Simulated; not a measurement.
# Bands by layer and vacuum level of monolayer T-VS2, part 2 of 2

Wanted: the bands by layer, the work function or ionisation potential, and valence spectra of monolayer T-VS2.

DFT, PBEsol, plane-wave PAW, default files, scalar-relativistic.

So far, work function, upper face (eV): step 2 (relaxing the atoms) 5.62.

## 3. Layer-resolved bands, DOS and potential (continued)

A(k,E), total, spin dn over k along the path and E. Zero: Fermi level.

Ten even steps from '0' (0.03 eV⁻¹) to '9' (4.11 eV⁻¹), each cell a mean:
```
432112354310001333321000013334
112222211000000011100000001111
111222221100000112222222222211
666554344421112455544333345566
344443333455455421111111122343
000112333346974332111000122100
000000001126563112233322210000
000000011252124321111111100000
000001234641113555422222100000
000122124323332322344322310000
112321333101110121112333453211
654234432222222234222222234566
445663232245554223323455555444
113333311321012321333211112321
232114443100000123442100001232
753454333110000123333322223347
344321001222222210022111111233
000000000000000000001221122210
000000000000000000000012210000
000000000000000000000000000000
000000000000000000000000000000
000000000000000000000000000000
```
Columns: k along the path (Å⁻¹) from 0 to 3.03; rows upwards: E (eV) from -7.7 to 2.86.

A(k,E), top over k along the path and E. Zero: Fermi level.

Ten even steps from '_' (0.01 eV⁻¹) to '@' (1.83 eV⁻¹), each cell a mean:
```
--::..____..::====--::..__..::--::::::::..______..::::..::--
........::::::......__________........______________........
__________......__________________..________________________
..............::::::..______..::::::::....______________....
........::::::::--====------====--::::....____________......
______............::--##@@##--::....______________......____
______________......::======::......................________
____________......::==::..::==--::................__________
__________::====++**++......==******++--::::::--..__________
______..--==::::====--==--==--==::--==**++========..________
....--==::..----==..__......__..--......--======++##==::....
####++----++====::..............----::::::::::::::==****####
######%%##==::--::::::--------::::==--::--====++++++******##
::::==++======::..::::..__....::....--------::::::::--==::::
::==--..::==++==::..__________..::--==++::............::==::
%%++====**++====--..__________..--======================++%%
==++++==::..____..::--::::::--::..__..::--::..::::::::--++==
__....________________......____________..--::..::::----..__
__________________________________________..::----::..______
____________________________________________________________
____________________________________________________________
____________________________________________________________
```
Columns: k along the path (Å⁻¹) from 0 to 3.03; rows upwards: E (eV) from -7.7 to 2.86.

A(k,E), middle over k along the path and E. Zero: Fermi level.

Values in eV⁻¹, 12 rows by 16 columns, each cell a mean:
```
1.83 1.23 1.11 1.52 1.53 0.75 0.27 0.46 1.10 1.33 1.08 0.52 0.43 0.78 1.30 1.85
1.48 1.52 1.48 1.23 0.90 0.43 0.21 0.29 0.75 1.26 1.35 1.35 1.35 1.38 1.50 1.49
2.94 2.86 2.50 2.14 1.98 1.91 1.41 1.72 1.80 1.60 1.73 2.00 2.14 2.27 2.65 2.91
0.67 0.73 0.92 1.04 1.05 1.33 2.61 1.87 1.17 1.13 1.00 0.95 0.99 1.15 0.87 0.68
0.16 0.16 0.24 0.44 0.78 1.52 0.92 1.32 1.32 1.01 0.86 0.82 0.78 0.32 0.18 0.16
0.27 0.43 0.48 0.63 0.98 0.54 0.54 0.50 0.66 0.52 0.73 0.74 0.67 0.76 0.41 0.27
1.41 1.21 1.12 1.03 0.99 1.19 1.67 1.42 1.08 1.12 0.87 1.01 1.16 1.16 1.28 1.41
0.37 0.74 0.94 1.00 0.90 0.94 0.58 0.77 0.97 0.77 0.93 0.79 0.71 0.73 0.78 0.38
1.13 0.86 1.01 1.12 1.00 0.56 0.34 0.43 0.79 1.18 0.89 0.46 0.36 0.39 0.54 1.08
0.26 0.30 0.18 0.12 0.17 0.42 0.61 0.53 0.26 0.13 0.27 0.49 0.36 0.42 0.48 0.30
0.05 0.05 0.05 0.04 0.05 0.06 0.07 0.06 0.05 0.05 0.05 0.10 0.23 0.17 0.08 0.05
0.03 0.03 0.03 0.02 0.03 0.03 0.03 0.03 0.03 0.03 0.03 0.03 0.04 0.03 0.03 0.03
```
Columns: k along the path (Å⁻¹) from 0 to 3.03; rows upwards: E (eV) from -7.7 to 2.86.

Peaks of A(k,E) at the labelled points: for each region the eleven nearest the zero at most, each over 6 % of that point's highest, and the highest may be left out; weight and spread sum the levels within three half widths or 0.3 eV, so near peaks share levels. Peaks of the spectral function, the first 40 of 61 rows:

```csv
point,weight on,E (eV),A (1/eV),weight near the peak,rms spread of levels (eV)
K,total,-4.74,8.508,6,0.081
K,total,-2.8,6.826,6,0.185
K,total,0.74,4.936,6,0.33
K,total,1.2,4.23,5,0.239
K,total,2.64,4.724,4,0.126
K,top,-4.72,2.368,1.681,0.083
K,top,-3.14,1.641,1.788,0.194
K,top,-2.8,1.833,1.788,0.194
K,top,0.72,0.356,0.384,0.299
K,top,1.22,0.326,0.356,0.254
K,top,2.62,0.647,0.55,0.126
K,middle,-4.76,2.125,1.456,0.074
K,middle,-2.78,2.453,1.719,0.117
K,middle,0.74,3.858,4.761,0.332
K,middle,1.2,3.291,3.931,0.238
K,middle,2.64,3.056,2.583,0.126
K,middle,2.76,3.056,2.583,0.126
Γ,total,-5.22,3.034,2,0.057
Γ,total,-3.08,5.617,4,0.082
Γ,total,-1.78,3.559,2,0.003
Γ,total,-0.5,4.326,4,0.293
Γ,total,0.14,10.93,8,0.18
Γ,top,-5.22,0.748,0.498,0.057
Γ,top,-3.06,0.818,0.57,0.082
Γ,top,-1.78,1.024,0.607,0.003
Γ,top,0.18,2.691,1.84,0.135
Γ,middle,-5.22,1.31,0.86,0.057
Γ,middle,-3.08,3.1,2.231,0.082
Γ,middle,-1.78,0.845,0.4,0.003
Γ,middle,-0.52,3.091,3.294,0.293
Γ,middle,0.08,4.215,3.064,0.223
Γ,middle,0.6,1.461,3.064,0.223
M,total,-5.94,3.152,2,0.048
M,total,-4.72,3.418,2,0.012
M,total,-3.2,4.782,4,0.153
M,total,-2.26,3.767,2,0.014
M,total,-1.48,3.724,2,0.005
M,total,-0.84,2.331,2,0.234
M,total,-0.38,2.213,2,0.234
M,total,0.46,2.257,3,0.264
```

The DOS has structure finer than the step of the table below, so its rows give means over 1 eV, whole bins alone (the curve runs from -16.1 to 6.12 eV). Peaks (eV: height): total -12.3: 5.19, -4.7: 4.82, -3.2: 5.37, 0.9: 4.51; S 3p -4.7: 3.77, -3.2: 3.30, -2.2: 2.25, -1.5: 2.12; V 3d -4.7: 0.759, -3.1: 2.04, 1.0: 3.47, 3.1: 1.93; S 3s -12.3: 4.60.

* holds the states left over by the projection beside any projected weight of its own. DOS against E, zero at the Fermi level; means over each step; values in states/eV/cell:

```csv
E (eV),total,S 3p,V 3d,S 3s,V 4p*,V 4s
-15,3.5e-4,6.3e-6,0,1.9e-4,0,1.4e-4
-14,0.433,0.0139,6.6e-4,0.266,0.00136,0.151
-13,1.48,0.0479,0.0526,1.22,0.00916,0.145
-12,2.09,0.0342,0.164,1.85,0.0103,0.0265
-11,0,0,0,0,0,0
-10,0,0,0,0,0,0
-9,0,0,0,0,0,0
-8,0,0,0,0,0,0
-7,0,0,0,0,0,0
-6,0.377,0.264,0.0688,0.00573,0.00443,0.0341
-5,2.49,1.85,0.441,0.0668,0.0518,0.0748
-4,1.99,1.37,0.480,0.0592,0.0386,0.0412
-3,3.70,2.31,1.23,0.0800,0.0569,0.0209
-2,2.31,1.82,0.382,0.0512,0.0472,0.0101
-1,1.29,0.882,0.370,0.0115,0.0238,0.00250
0,1.90,0.403,1.44,0.0165,0.0380,0.00937
1,3.64,0.819,2.76,0.00466,0.0354,0.0262
2,1.12,0.334,0.708,0.0264,0.0460,0.00620
3,2.91,1.18,1.52,0.0927,0.108,0.00783
4,0.265,0.0919,0.145,0.0133,0.0104,0.00381
5,0.184,0.00221,0.00164,0.00601,0.163,0.0111
```

This run's widths, added to any smearing of the DOS itself: Gaussian 0.35 eV, Lorentzian 0.05 eV plus 0.03 an eV of depth. Table of intensity by binding energy, zero at the Fermi level; values in % of the maximum within 13 eV:

```csv
binding energy (eV),100 eV,1486.7 eV,5950 eV
-1,0.602,0.276,0.124
0,34.2,6.71,1.63
1,24.9,10.8,3.15
2,43.8,26.1,9.09
3,95.7,38.0,12.1
4,36.4,19.0,7.14
5,38.1,22.8,8.89
6,7.14,4.38,1.92
7,0.875,0.745,0.483
8,0.525,0.673,0.551
9,0.487,0.906,0.835
10,0.682,1.65,1.61
11,1.74,4.82,4.79
12,21.9,62.6,62.5
13,14.7,47.1,47.5
14,4.09,14.5,15.0
15,0.756,2.38,2.42
16,0.338,0.978,0.980
```

Maxima picked by a test of local sharpness, so broad peaks and shoulders can be missing; peaks within 0.45 eV of a curve's cut are left out. Valence peaks, by row:

```csv
photon energy (eV),binding energy (eV),height (% of the maximum within 13 eV),main shell,its share (%)
100,12.35,34.81,S 3s,71.53
100,4.65,55.27,S 3p,50.26
100,3.1,100,V 3d,69.47
100,2,44.04,S 3p,51.26
100,0.25,56.08,V 3d,92.68
1487,12.35,100,S 3s,97.52
1487,4.65,33.6,S 3p,76.51
1487,3.1,39.56,S 3p,69.32
1487,2.05,26.41,S 3p,79.69
1487,0.3,11.08,V 3d,57.52
5950,12.35,100,S 3s,98.71
5950,4.65,12.63,S 3p,59.16
5950,3.15,12.41,S 3p,64.41
5950,2.05,9.228,S 3p,66.29
```

From the Fermi level. Table of planar mean, electrostatic potential by z:

z (Å), planar mean, electrostatic potential (eV) and a bar from the least value:
```
      0.0       5.62 ##############################
      0.5       5.62 ##############################
      1.0       5.62 ##############################
      1.5       5.62 ##############################
      2.0       5.62 ##############################
      2.5       5.62 ##############################
      3.0       5.62 ##############################
      3.5       5.62 ##############################
      4.0       5.62 ##############################
      4.5       5.61 ##############################
      5.0       5.60 ##############################
      5.5       5.54 ##############################
      6.0       5.21 #############################
      6.5       3.61 ##########################
      7.0      -3.06 ############
      7.5      -7.31 ####
      8.0      -7.00 ####
      8.5      -8.02 ##
      9.0      -9.12 
      9.5      -7.23 ####
     10.0      -7.43 ###
     10.5      -6.70 #####
     11.0      -0.40 ##################
     11.5       4.39 ###########################
     12.0       5.37 #############################
     12.5       5.57 ##############################
     13.0       5.61 ##############################
     13.5       5.61 ##############################
     14.0       5.62 ##############################
     14.5       5.62 ##############################
     15.0       5.62 ##############################
     15.5       5.62 ##############################
     16.0       5.62 ##############################
     16.5       5.62 ##############################
     17.0       5.62 ##############################
     17.5       5.62 ##############################
```

The intensity has structure finer than the step of the table below, so its rows give means over 1 eV, whole bins alone (the curve runs from -16.1 to 1.43 eV). Peaks (eV: height): S K-beta -4.6: 85.8, -3.1: 99.8; S K-beta, E along x -4.7: 91.5, -3.1: 102; S K-beta, E along y -4.7: 91.5, -3.1: 102; S K-beta, E along z -2.2: 105; S L2,3 -12.4: 99.6.

Shapes are the site's partial DOS without matrix elements, which overweights lines from ligand s bands. Table of intensity by emission energy less the core level's binding energy, zero at the Fermi level; means over each step; values in % of the unpolarised maximum:

```csv
emission energy less the core level's binding energy (eV),S K-beta,"S K-beta, E along x","S K-beta, E along y","S K-beta, E along z","S L2,3",V L-alpha
-15,0.574,0.536,0.536,0.649,2.52,0.361
-14,1.18,1.07,1.07,1.42,13.1,0.900
-13,2.20,2.11,2.11,2.36,50.1,5.38
-12,1.96,1.82,1.82,2.24,59.8,8.52
-11,1.18,1.16,1.16,1.22,5.54,1.35
-10,1.31,1.34,1.34,1.27,1.63,0.647
-9,1.82,1.89,1.89,1.68,0.804,0.625
-8,2.92,3.10,3.10,2.55,0.493,0.845
-7,6.07,6.76,6.76,4.69,0.360,1.62
-6,22.4,26.7,26.7,13.7,0.605,8.09
-5,67.8,74.2,74.2,54.9,2.69,30.3
-4,78.1,74.3,74.3,85.7,2.67,43.6
-3,93.8,92.3,92.3,96.7,3.16,79.5
-2,81.2,71.9,71.9,99.8,2.25,34.6
-1,45.5,37.9,37.9,60.6,0.668,34.3
0,14.2,11.5,11.5,18.4,0.506,42.4
```

Sums over each group's atoms; left-over states aren't shared out by site. Site centres, by row:

```csv
group,element,shell,occupied states,centre of occupied part (eV),centre up to the window's top (eV)
layer 1,S,3s,1.81,-11.86,-11.24
layer 1,S,3p,4.387,-3.306,-2.054
layer 2,V,4s,0.5104,-10.07,-8.066
layer 2,V,3d,3.821,-3.173,-0.2718
layer 3,S,3s,1.81,-11.86,-11.24
layer 3,S,3p,4.387,-3.306,-2.054
```

Window up to 6.1 eV. Shell moments, by row:

```csv
element,shell,occupied states an atom,centre of occupied part (eV),rms width of occupied part (eV),centre up to the window's top (eV),rms width up to the window's top (eV)
S,3s,1.81,-11.86,2.555,-11.24,3.893
S,3p,4.387,-3.306,1.68,-2.054,2.76
V,4s,0.5104,-10.07,4.426,-8.066,6.363
V,4p*,0.2618,-3.785,2.964,3.269,4.017
V,3d,3.821,-3.173,2.733,-0.2718,3.005
```

Shapes are the site's partial DOS without matrix elements, which overweights lines from ligand s bands. Emission peaks, by row:

```csv
line,energy (eV),height (%)
S K-beta,-4.6,86.1
S K-beta,-3.1,100
S K-beta,-2.15,83.92
"S K-beta, E along x",-4.65,91.61
"S K-beta, E along x",-3.05,101.7
"S K-beta, E along x",-2.05,73.87
"S K-beta, E along y",-4.65,91.61
"S K-beta, E along y",-3.05,101.7
"S K-beta, E along y",-2.05,73.87
"S K-beta, E along z",-3.4,103
"S K-beta, E along z",-2.2,104.6
"S L2,3",-12.35,100
V L-alpha,-12.35,12.95
V L-alpha,-4.65,40.62
V L-alpha,-3.1,100
V L-alpha,-2,35.03
V L-alpha,-0.25,71.76
```

Recipe: projected DOS times atomic cross section and asymmetry factor (unpolarised light, 54.7° from the beam), occupied states only, Fermi edge at 300 K, a Lorentzian width of 0.05 eV growing by 0.03 eV per eV of binding energy, and a resolution of 0.35 eV. Each atom is damped by exp[−depth/(λ cos θ)], θ = 30° from the normal, λ from the universal curve. Curves are cut 10 eV under the photon energy, above any shell that the free atom's threshold puts out of reach, or at the lower edge of the window: 16.1 eV at 100 eV, 16.1 eV at 1486.7 eV and 16.1 eV at 5950 eV. A star in tables and legends marks shells that hold the states left over by the projection (1.1 % of the filled ones), a stand-in for orbitals that the files don't project on. Matrix elements of the solid and inelastic losses aren't modelled, nor non-dipole terms, which matter above 3 keV.

How the area divides among the shells (%):

```csv
shell,100 eV,1486.7 eV,5950 eV
S 3s,11.9,54.9,80.2
S 3p,31.7,34.6,14.5
V 4s,0.3,2.0,3.9
V 3d,56.1,8.2,1.2
```

Regions along c: top from 10.0 to 14.3 Å, middle from 8.2 to 9.6 Å.

States with weight above 0.08 nearest the zero at K of the zone, within the window kept, -6.0 to 2.9 eV (levels that the program groups as degenerate share a row):

```csv
E (eV),"weight, total","weight, top","weight, middle",spin
-3.18,1.00,0.38,0.07,up
-3.16,1.00,0.38,0.07,down
-2.83,2.00,0.51,0.80,up
-2.73,2.00,0.52,0.77,down
0.28,1.00,0.03,0.83,up
0.69,2.00,0.17,1.54,up
0.88,1.00,0.03,0.83,down
1.22,2.00,0.16,1.56,down
2.57,2.00,0.28,1.28,up
2.82,2.00,0.27,1.30,down
```

States with weight above 0.08 nearest the zero at Γ of the zone, within the window kept, -6.0 to 2.9 eV (levels that the program groups as degenerate share a row):

```csv
E (eV),"weight, total","weight, top","weight, middle",spin
-3.16,2.00,0.27,1.15,up
-3.00,2.00,0.30,1.09,down
-1.78,1.00,0.30,0.20,up
-1.77,1.00,0.30,0.20,down
-0.53,2.00,0.07,1.65,up
0.06,2.00,0.07,1.64,down
0.12,1.00,0.14,0.55,up
0.16,2.00,0.74,0.16,down
0.20,2.00,0.74,0.16,up
0.66,1.00,0.14,0.55,down
```

States with weight above 0.08 nearest the zero at M of the zone, within the window kept, -6.0 to 2.9 eV (levels that the program groups as degenerate share a row):

```csv
E (eV),"weight, total","weight, top","weight, middle",spin
-2.28,1.00,0.31,0.26,up
-2.25,1.00,0.31,0.26,down
-1.49,1.00,0.33,0.15,down
-1.48,1.00,0.33,0.15,up
-0.83,1.00,0.14,0.59,up
-0.36,1.00,0.14,0.59,down
0.44,1.00,0.01,0.96,up
0.95,1.00,0.03,0.87,up
1.03,1.00,0.01,0.95,down
1.56,1.00,0.02,0.88,down
```

The largest force component on a free atom is 0.047 eV/Å, a little over the usual target of 0.03 eV/Å. At the Fermi level the DOS is 1.95 states/eV a cell, and on the broadened curves V 3d holds 75 % of the total there.

## 4. Outcome

| Property | Result |
| --- | --- |
| work function | 5.62 eV |

What this shows: The Fermi level of monolayer T-VS2 lies 5.62 eV below the vacuum. At 1486.7 eV the valence spectrum has its highest listed peaks within 13 eV at 2.0 eV (S 3p), 3.1 eV (S 3p), 4.7 eV (S 3p) and 12.3 eV (S 3s). The shell named is the one with most of the intensity, cross sections included, not always the one with most states there. In the main run, from 1486.7 eV towards hard X-rays the S 3s share grows by 25 points, as its cross section falls more slowly with photon energy than those of the shells it gains on. The state is magnetic, reached from one typed start; no other magnetic start was tried. The structure comes from a computed Materials Project entry, not from a measurement. The in-plane lattice is the parent's, not this functional's own. Small or evenly spaced maxima in the DOS and spectra can be ripples of the k-mesh.

Measured cost of the runs behind these results (VS2, 3 atoms, k-mesh 12×12×1, cutoff 420 eV), all on 2 threads of Arm Neoverse V1, shared host:

| run | level | wall time |
| --- | --- | --- |
| relaxation of atoms | PBEsol+D3(BJ), spin-polarised | 12 s |
| SCF, states at listed k-points, fields at the nuclei and DOS | PBEsol, spin-polarised | 14 s |

[Logs are printed without paths, hosts, clocks, repeated set-up lines and the standing remarks that a program may print on its own settings, such as how far it seeks lower states.]

[Hosts, paths, dates, database ids (printed as entryN), source tags and the programs' standing remarks are cut or masked in the printed files.]

[Maps of the electrostatic potential energy from the program leave out the sawtooth potential of an applied field or a dipole correction, so their vacuum need not be flat; work functions include it.]
